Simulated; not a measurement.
# Calculated records

```
! title: Bands by layer and vacuum level of monolayer T-CdCl2, strain -1 %
! method: DFT, PBEsol, plane-wave PAW, scalar-relativistic; PAW set soft_1
! program: unnamed code
! settings of one run: cutoff 420 eV, 12×12×1 k-mesh, Fermi-Dirac occupations, smearing width 0.02 eV, photon energies (21.2, 40.8, 1486.7, 5414.7, 8047.8) eV, gaussian fwhm 0.2 eV, lorentzian fwhm at zero 0.05 eV, lorentzian slope 0.08 eV per eV, sample temperature 300 K, light linear, emission gaussian fwhm 0.3 eV, emission angle 45 deg from the normal, DOS method Gaussian, spectral half width 0.08 eV, supercell matrix ([1, 0, 0], [0, 1, 0], [0, 0, 1]), primitive lattice ([3.8115, 0.0, 0.0], [-1.90575, 3.300856, 0.0], [0.0, 0.0, 17.91]) Å, paw, PAW set soft 1
! cost: 2 runs, 6.7 s in all on 4 threads of Arm Neoverse V1, shared host (the runs of this entry)
! notes: The program’s warnings: xc potential rough in thin density. Spin–orbit coupling is left out, which matters for the heavy atoms here. The affinity uses the Kohn–Sham gap, which is too small, so the true affinity is lower and the true ionisation potential usually higher.
! ionisation potential: 7.92 eV
! electron affinity (Kohn–Sham): 3.91 eV
CELL_PARAMETERS angstrom
3.81150 0.00000 0.00000
-1.90575 3.30086 0.00000
0.00000 0.00000 17.91000
ATOMIC_POSITIONS crystal
Cl 0.33333 0.66667 0.57970
Cd 0.66667 0.33333 0.50000
Cl 0.00000 0.00000 0.42030
```

[Logs are printed without paths, hosts, clocks, repeated set-up lines and the standing remarks that a program may print on its own settings, such as how far it seeks lower states.]

[Hosts, paths, dates, database ids (printed as entryN), source tags and the programs' standing remarks are cut or masked in the printed files.]

[Maps of the electrostatic potential energy from the program leave out the sawtooth potential of an applied field or a dipole correction, so their vacuum need not be flat; work functions include it.]
